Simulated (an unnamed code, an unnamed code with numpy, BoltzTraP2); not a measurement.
**What limits the mobility in MgO (Periclase)**

Aim: how strongly do carriers in MgO (Periclase) couple to the lattice, and what mobility can be expected?

Main program and level: unnamed code; DFT PBEsol, scalar-relativistic, plane waves, PAW.

The experiments to compare with:

For MgO, rocksalt (wedged single crystal slab, 295 K), “Infrared Optical Properties of Ferropericlase (Mg1-xFexO): Experiment and Theory” (2007, arxiv:0704.2267) gives, by infrared reflectance, oscillator fit: infrared mode (TO phonon at Gamma (T1u)) 396.5 cm⁻¹.

Most raw output is cut from this account.

The database entry behind the starting cell differs from later determinations by our own check (about 0.1 % long), so it need not match the best structure at ambient conditions.

## Step 1: The starting structure

Symmetry: Fm-3m, No. 225, cubic system. The conventional cell has a = 4.217 Å, b = 4.217 Å, c = 4.217 Å, α = 90.00°, β = 90.00°, γ = 90.00°. Nearest to Mg lie 6 O at 2.11 Å. O has 6 Mg at 2.11 Å nearest. Farther neighbours and most contacts between anions are not listed.

Structure file:

```cif
data_structure
_symmetry_space_group_name_H-M 'Fm-3m'
_symmetry_Int_Tables_number 225
_cell_length_a 4.2170
_cell_length_b 4.2170
_cell_length_c 4.2170
_cell_angle_alpha 90.000
_cell_angle_beta 90.000
_cell_angle_gamma 90.000
_cell_volume 74.99
loop_
_atom_site_label
_atom_site_type_symbol
_atom_site_symmetry_multiplicity
_atom_site_Wyckoff_symbol
_atom_site_fract_x
_atom_site_fract_y
_atom_site_fract_z
_atom_site_occupancy
Mg1 Mg 4 a 0.00000 0.00000 0.00000 1
O1 O 4 b 0.50000 0.00000 0.00000 1
```

## Step 2: The cell as tabulated

The cell keeps its given size, so that the results do not carry the functional's error in volume. Symmetry or small forces leave the ions in place.

The input, input.yaml:

```yaml
crystal:
  lattice:
    - [0.0, 2.1085, 2.1085]
    - [2.1085, 0.0, 2.1085]
    - [2.1085, 2.1085, 0.0]
  atoms:
    - { symbol: Mg, position: [0.0, 0.0, 0.0] }
    - { symbol: O, position: [0.5, 0.5, 0.5] }
kpoints:
  mp_grid: { grid: [10, 10, 10] }
hamiltonian:
  xc: pbesol
scf:
  occupations: { method: gaussian, width: 0.02 }
output:
  forces: true
  stress: true
  eigenvalues: true
  populations: true
```

The run is started by

```bash
> dft run input.yaml --threads 4 --pin off --max-ram 9216MiB --backend cpu --events-out ev --progress --plain --runs-dir out
```

Elapsed: 0.38 s, on 4 threads of Arm Neoverse V2, shared host; peak memory 0.26 GiB.

Numbers from this step:

| Item | Value |
| --- | --- |
| free energy | -2475.8714 eV |
| pressure | -0.3211 GPa |
| energy per atom | -1237.9357 eV |
| volume per atom | 9.374 Å³ |
| VBM k | 0, 0, 0 |
| CBM k | 0, 0, 0 |
| gap on the ground-state mesh | 4.600 eV |
| direct gap on the ground-state mesh | 4.600 eV |

At this level the gap is 4.60 eV on the k-mesh of the self-consistent run, which can miss the band edges.

## Step 3: Curvature at the band edges

The curvature is taken from levels at small steps around each extremum, in 13 directions and at two step lengths.

input.yaml, the sections that differ from step 2:

```yaml
scf:
  occupations: { method: gaussian, width: 0.01 }
  n_extra_bands: 8
output:
  eigenvalues: true
  eigenstates:
    kpoints:
      - [0.0, 0.0, 0.0]
      - [0.0, 0.002684626, 0.002684626]
      - [0.002684626, 0.0, 0.002684626]
      - [0.002684626, 0.002684626, 0.0]
      - [0.001898317, 0.001898317, 0.003796634]
      - [-0.001898317, 0.001898317, 0.0]
      - [0.001898317, 0.003796634, 0.001898317]
      - [-0.001898317, 0.0, 0.001898317]
      [... 98 more points cut here ...]
checkpoint:
  read: start.run
  write: ck
  compress: false
  write_wavefunctions: false
  write_every: 100000
# crystal, kpoints, hamiltonian: as in step 2
```

The job ended after 0.62 s (4 threads; peak memory 0.24 GiB; 1.8 s of CPU time).

Numbers from this step:

```yaml
gap: 4.600 eV
least_direct_gap_at_the_extrema: 4.600 eV
```

Principal masses from central differences at 0.008 and 0.03 1/Å; none where several bands meet, where no mass tensor could be fitted or where the gap at the point is too small for a parabola. Band extrema:

| band | point | k1 | k2 | k3 | valleys in the zone | degeneracy | E - E_VBM (eV) | direct gap there (eV) | m1 (m_e) | m2 (m_e) | m3 (m_e) | DOS mass of one valley (m_e) | conductivity mass (m_e) | non-parabolicity (1/eV) |
| --- | --- | --- | --- | --- | --- | --- | --- | --- | --- | --- | --- | --- | --- | --- |
| conduction | Γ | 0 | 0 | 0 | 1 | 1 | 4.6 | 4.6 | 0.34 | 0.34 | 0.34 | 0.34 | 0.34 | - |
| valence | Γ | 0 | 0 | 0 | 1 | 3 | 0 | 4.6 | - | - | - | - | - | - |

The refined gap is 4.600 eV, within a few meV of the value on the ground-state mesh. The valence top is threefold here, which spin–orbit coupling would split.

## Step 4: Deformation potentials

Levels of different cells share no zero. Differences between bands need none; single edges are taken against the potential at the nuclei and a deep semicore band.

This step: DFT PBEsol, scalar-relativistic, plane waves, PAW (unnamed code with numpy post-processing).

Numbers from this step:

* bulk modulus: 156.1 GPa
* conduction volume potential: -6.088 eV, from the deepest semicore band
* valence volume potential: 3.494 eV, from the deepest semicore band
* C11: 289.7 GPa
* C12: 89 GPa
* C44: 144 GPa
* shear deformation potential b: 0.73 eV (Bir-Pikus, valence band at Γ)
* shear deformation potential d: -4.314 eV (Bir-Pikus, valence band at Γ)
* effective acoustic potentials: 6.09, 6.12 eV, electrons and holes, as the scattering model takes them: the volume part, with a shear part where a uniaxial potential or b and d were obtained; below cubic symmetry the r.m.s. over the strain directions that were run, each counted once
* volume deformation potential of the gap: -9.581 eV, dE_gap/dlnV
* pressure coefficient of the gap: 61.4 meV/GPa

Central differences at +-0.005; hydro per unit volume strain; trig: xy = yz = xz; mean over a degenerate set; potential at the nuclei: smooth potential under a Gaussian of 0.2 Å, mean over atoms; neither reference gives absolute potentials. Deformation, by row:

| strain | band | point | kx (Å⁻¹) | ky (Å⁻¹) | kz (Å⁻¹) | dE/d(strain), from the electrostatic potential at the nuclei (eV) | the same from the deepest semicore band (eV) | lowest branch less the mean (eV) | highest branch less the mean (eV) |
| --- | --- | --- | --- | --- | --- | --- | --- | --- | --- |
| hydro | conduction | Γ | 0 | 0 | 0 | -7.936 | -6.088 | - | - |
| hydro | valence | Γ | 0 | 0 | 0 | 1.645 | 3.494 | 0 | 0 |
| zz | conduction | Γ | 0 | 0 | 0 | -7.941 | -6.086 | - | - |
| zz | valence | Γ | 0 | 0 | 0 | 1.639 | 3.495 | -0.73 | 1.459 |
| trig | conduction | Γ | 0 | 0 | 0 | -0.017 | -0.019 | - | - |
| trig | valence | Γ | 0 | 0 | 0 | 0.005 | 0.004 | -14.95 | 7.473 |

One per cent more volume, by uniform scaling, moves the gap of 4.60 eV by -96 meV.

## Step 5: Linear response at Γ

The response to fields and displacements at Γ gives ε∞, the Born charges and the optical modes.

This step: DFT PBEsol, scalar-relativistic, plane waves, PAW (unnamed code).

input.yaml, the sections that differ from step 3:

```yaml
scf:
  occupations: { method: fixed }
output:
  eigenvalues: true
phonons:
  method: dfpt
  dielectric: true
  rigid_motions: translations
# crystal, kpoints, hamiltonian: as in step 3
# checkpoint: removed
```

Run time: 2.5 s. Hardware: 4 threads; peak memory 0.35 GiB; 8.4 s of CPU time.

This step gave:

* Γ frequencies: 0, 0, 0, 385.7, 385.7, 385.7 cm⁻¹ (negative: imaginary), no LO-TO term
* point group: m-3m

ε∞:

```
3.25 0.00 0.00
0.00 3.25 0.00
0.00 0.00 3.25
```

ε₀ (ions relaxed, fixed cell):

```
10.43  0.00  0.00
 0.00 10.43  0.00
 0.00  0.00 10.43
```

Born charge (rows field, columns displacement) (e), principal values of the symmetric part by kind of site:

| atom | atoms with these values | low | middle | high | mean |
| --- | --- | --- | --- | --- | --- |
| Mg1 | 1 | 1.98 | 1.98 | 1.98 | 1.98 |
| O2 | 1 | -1.98 | -1.98 | -1.98 | -1.98 |

In full for Mg1:

```
1.98 0.00 0.00
0.00 1.98 0.00
0.00 0.00 1.98
```

Transverse modes. Lines of the infrared spectrum (strongest = 100):

| position (cm⁻¹) | label | IR intensity ((D/A)^2/amu), degenerate modes summed, relative |
| --- | --- | --- |
| 386 | T1u | 100 |

No LO-TO term; unit eigenvectors of the mass-weighted matrix. Modes at Γ, with each element's share of the kinetic energy:

| mode | frequency (cm⁻¹) | symmetry | Mg % | O % |
| --- | --- | --- | --- | --- |
| 1 | 0.0 | T1u | 60 | 40 |
| 2 | 0.0 | T1u | 60 | 40 |
| 3 | 0.0 | T1u | 60 | 40 |
| 4 | 385.7 | T1u | 40 | 60 |
| 5 | 385.7 | T1u | 40 | 60 |
| 6 | 385.7 | T1u | 40 | 60 |

Displacements in mode 5 (385.7 cm⁻¹), the largest set to 1:
```
Mg1  0.00  0.00 -0.66
O2   0.00  0.00  1.00
```

The ions raise the dielectric constant from 3.25 to 10.4, as means over the axes. At Γ itself the modes leave out the LO-TO term; with it the longitudinal polar modes lie above their transverse partners.

## Step 6: Models fed with these numbers

The masses and dielectric data now enter closed formulas: Feynman's polaron for polar coupling, and, with the potentials and the stiffness, relaxation times for acoustic, polar and impurity scattering.

This step: DFT PBEsol, scalar-relativistic, plane waves, PAW (unnamed code with numpy post-processing).

This step gave:

```
electron hydrogenic level : 42.5 meV, effective-mass donor or acceptor, conductivity mass and static constant
electron bohr radius      : 16.2 Å
```

Parabolic valleys; elastic rates added, polar scattering with in-scattering (Rode's ladder). Electrons at 300 K, model:

| n = N_ionised (cm^-3) | mobility (cm²/Vs) | \|S\| (uV/K) | conductivity (S/cm) | power factor (uW/cm K²) |
| --- | --- | --- | --- | --- |
| 1.00e15 | 341 | 908 | 0.0546 | 0.0451 |
| 1.00e16 | 334 | 711 | 0.535 | 0.27 |
| 1.00e17 | 298 | 517 | 4.78 | 1.28 |
| 1.00e18 | 209 | 327 | 33.5 | 3.59 |
| 1.00e19 | 112 | 138 | 180 | 3.44 |
| 1.00e20 | 80.2 | 41 | 1290 | 2.17 |

Isotropic Froehlich model, one effective LO mode; binding, v, w, mass and radius near 0 K, while the mobility takes v and w at 300 K. Polarons, by row:

| carrier | Froehlich alpha | alpha hw (meV) | Feynman binding energy (meV) | v | w | model mass v²/w² (band masses) | radius (Å) | Hellwarth mobility at 300 K (cm²/Vs) |
| --- | --- | --- | --- | --- | --- | --- | --- | --- |
| electron | 1.56 | 133 | 137 | 3.13 | 2.74 | 1.31 | 23 | 91.3 |
| hole | 4.2 | 359 | 386 | 3.7 | 2.27 | 2.66 | 4.84 | 2.49 |

300 K, model. The mobility, electron, mobility by carriers:

| carriers (cm^-3) | mobility, electron, mobility (cm²/Vs) |
| --- | --- |
| 1.0e15 | 341 |
| 1.0e16 | 334 |
| 1.0e17 | 298 |
| 1.0e18 | 209 |
| 1.0e19 | 112 |
| 1.0e20 | 80.2 |

Models at n = N_ionised = 1e16 cm^-3; no intervalley or optical deformation scattering. Electron mobility against temperature; values in cm²/Vs:

| temperature (K) | Hellwarth polaron | acoustic | polar optical | impurity | total |
| --- | --- | --- | --- | --- | --- |
| 100 | 27200 | 41200 | 3.0e5 | 11700 | 7150 |
| 150 | 1430 | 22400 | 11300 | 18600 | 4370 |
| 200 | 348 | 14600 | 2120 | 26200 | 1580 |
| 300 | 91.3 | 7930 | 361 | 42800 | 334 |
| 400 | 48.4 | 5150 | 138 | 61200 | 133 |
| 500 | 33.5 | 3690 | 75.9 | 81000 | 73.8 |
| 700 | 22.1 | 2230 | 38.1 | 1.2e5 | 37.3 |

Models at n = N_ionised = 1e16 cm^-3; no intervalley or optical deformation scattering. Table of hole mobility, Hellwarth polaron by temperature:

| temperature (K) | hole mobility, Hellwarth polaron (cm²/Vs) |
| --- | --- |
| 100 | 749 |
| 150 | 39.5 |
| 200 | 9.66 |
| 300 | 2.49 |
| 400 | 1.31 |
| 500 | 0.917 |
| 700 | 0.637 |

Formulas: α = (e²/4πε₀ħ)(1/ε∞ − 1/ε₀)√(m/2ħω) with the density-of-states mass of one valley; Feynman's variational v and w at temperature (Ōsaka), with Hellwarth's mobility on the conductivity mass; acoustic rate ∝ D² kT g(E)/C; Brooks–Herring impurities; elastic rates added at each energy, and the polar term solved with its in-scattering on Rode's ladder of energies E ± ħω; hydrogenic level 13.6 eV · m/ε₀² on the conductivity mass. The relaxation-time rows were computed again from the same inputs, since a first pass had left out the in-scattering and read low.

The models took:

| Property | Result |
| --- | --- |
| masses from | DFT PBEsol, scalar-relativistic, plane waves, PAW  |
| coupling from | DFT PBEsol, scalar-relativistic, plane waves, PAW  |
| ε∞ | 3.248  |
| ε static | 10.43  |
| LO energy | 85.68 meV, effective (Hellwarth-Biaggio B) |
| longitudinal modulus | 324.7 GPa |
| potential reference | deepest semicore band  |
| electron DOS mass | 0.34 m_e, one valley and band |
| electron conductivity mass | 0.34 m_e |
| electron valleys or bands | 1  |
| electron deformation potential | 6.09 eV (0.5 at least) |
| hole DOS mass | 2.47 m_e, one valley and band |
| hole conductivity mass | 2.25 m_e |
| hole valleys or bands | 3  |

## Step 7: Summary of results

| Quantity | Value |
| --- | --- |
| electron polaron | α = 1.56, binding 137 meV, Hellwarth mobility (polar modes) 91.3 cm²/Vs at 300 K |
| hole polaron | α = 4.2, binding 386 meV, Hellwarth mobility (polar modes) 2.49 cm²/Vs at 300 K |
| electron mobility, model, 300 K, 1e17 cm⁻³ | 298 cm²/Vs |
| electron hydrogenic level | 42.5 meV, effective-mass donor or acceptor, conductivity mass and static constant |
| electron bohr radius | 16.2 Å |

**Reading.** The relaxation-time mobilities include in-scattering, computed again from the inputs after a first pass without it. Both carriers couple with intermediate strength, and form large polarons of raised mass. No relaxation-time mobility is given for the hole: its polar coupling is too strong for a scattering picture. The continuum model cannot tell whether a carrier traps itself on a few atoms, as holes do in many halides and oxides. Two models stand side by side: the polaron model dresses the carrier and counts polar modes alone, while the relaxation-time model keeps the bare mass and adds acoustic and impurity scattering, so their mobilities need not agree. Hellwarth's formula also reads low where kT is well under the phonon energy, by about 3kT/2ħω. For electrons at 300 K and 1e16 cm⁻³ the polar optical scattering limits the model's mobility. These are closed-form models on parabolic, isotropic bands, good for trends. They leave out intervalley, optical deformation and piezoelectric scattering, so where polar coupling is weak the mobilities can be several times too high, for holes up to ten times. Semilocal functionals usually give gaps that are too small, and light masses that are too light along with them. Without spin–orbit coupling the valence top is threefold; the coupling would split off one band and change the heavy-hole masses. Heavy hole masses rest on level differences of a few meV, which the changing plane-wave count disturbs at this cutoff; they can be off by a quarter.

Comparison with the measured values:

| quantity | measured | PBEsol |
| --- | --- | --- |
| infrared mode, TO phonon at Gamma (T1u) (cm⁻¹) | 396.5 | 386 (-2.7 %) |

Measured values from arxiv:0704.2267 (2007).

How well it matches: The infrared mode is off by -2.7 %: good agreement. The grades are ours: good and fair within 3 and 7 % for the infrared mode. For infrared mode the calculation has a static lattice, without zero-point motion or thermal motion (measured at up to 295 K).

[Launcher and loader lines and one remark on files are left out of these logs.]

[Logs are printed without paths, hosts, clocks, repeated set-up lines and the standing remarks that a program may print on its own settings, such as how far it seeks lower states.]

[Hosts, paths, dates, database ids (printed as entryN), source tags and the programs' standing remarks are cut or masked in the printed files.]
